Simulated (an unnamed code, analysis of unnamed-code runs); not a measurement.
### Can an added hole hop between V atoms in VClO (Pmmn)?

The cell holds 48 atoms: 16 V, 16 Cl and 16 O. Its edges and angles: a = 10.084 Å, b = 10.084 Å, c = 8.337 Å, α = 90.0°, β = 90.0°, γ = 82.7°. It derives from VClO (space group Pmmn). Nearest the centre at fractional (0.250, 0.750, 0.110): O22 at 1.27 Å, Cl20 at 1.64 Å, V13 at 1.67 Å, V14 at 1.68 Å, O12 at 2.50 Å, O23 at 2.51 Å, O47 at 2.59 Å, O24 at 2.59 Å. The cell carries charge +1.

```
method                                        : plane-wave PAW DFT, PBEsol+U; relaxation of all atoms of a supercell at fixed charge in a uniform background (and 3 further levels or steps)
program                                       : the unnamed code and analysis of the unnamed code runs 0.2.0
settings of one run                           : cutoff 420 eV, 1×1×1 k-mesh, smearing width 0.01 eV, sites (13, 12), host order antiferromagnetic in the unit cell, high spin, cell from the host's, relaxed in a run of its own, Hubbard terms V d U_eff 4.5 eV
cost                                          : 14 runs, 6.2 min in all on 8 threads of Arm Neoverse V1, shared host (the runs of this entry)
notes                                         : In doubt: warnings of the run leave room for a lower electronic state (unnamed code), so energies may not be the lowest and differences between runs may mislead. The cell carries charge +1 in a uniform background. The run is spin-polarised, with a total moment of -1.00 μB a cell (absolute 32.88). One k-point samples the zone, so gaps and level spacings can miss the band edges. A straight line need not be the lowest path, so the true barrier at this U can be lower, or higher if the ends can still break their symmetry. The magnetic order was assumed and need not be the ground state. [rest of the remark cut]
barrier forward                               : 0.24 eV
barrier backward                              : 0.24 eV
distance of the two sites without the carrier : 3.33 Å
carrier at the midpoint                       : on one site
```

On this line the hole must cross 0.24 eV to hop 3.33 Å; both ends have the same energy within 0.005 eV. At the midpoint the lowest state found keeps the carrier on one site, so the two localised curves cross in a cusp. This suggests weak coupling and a hop slower than the barrier alone implies, though U itself penalises the shared state.

[Logs are printed without paths, hosts, clocks, repeated set-up lines and the standing remarks that a program may print on its own settings, such as how far it seeks lower states.]

[Hosts, paths, dates, database ids (printed as entryN), source tags and the programs' standing remarks are cut or masked in the printed files.]
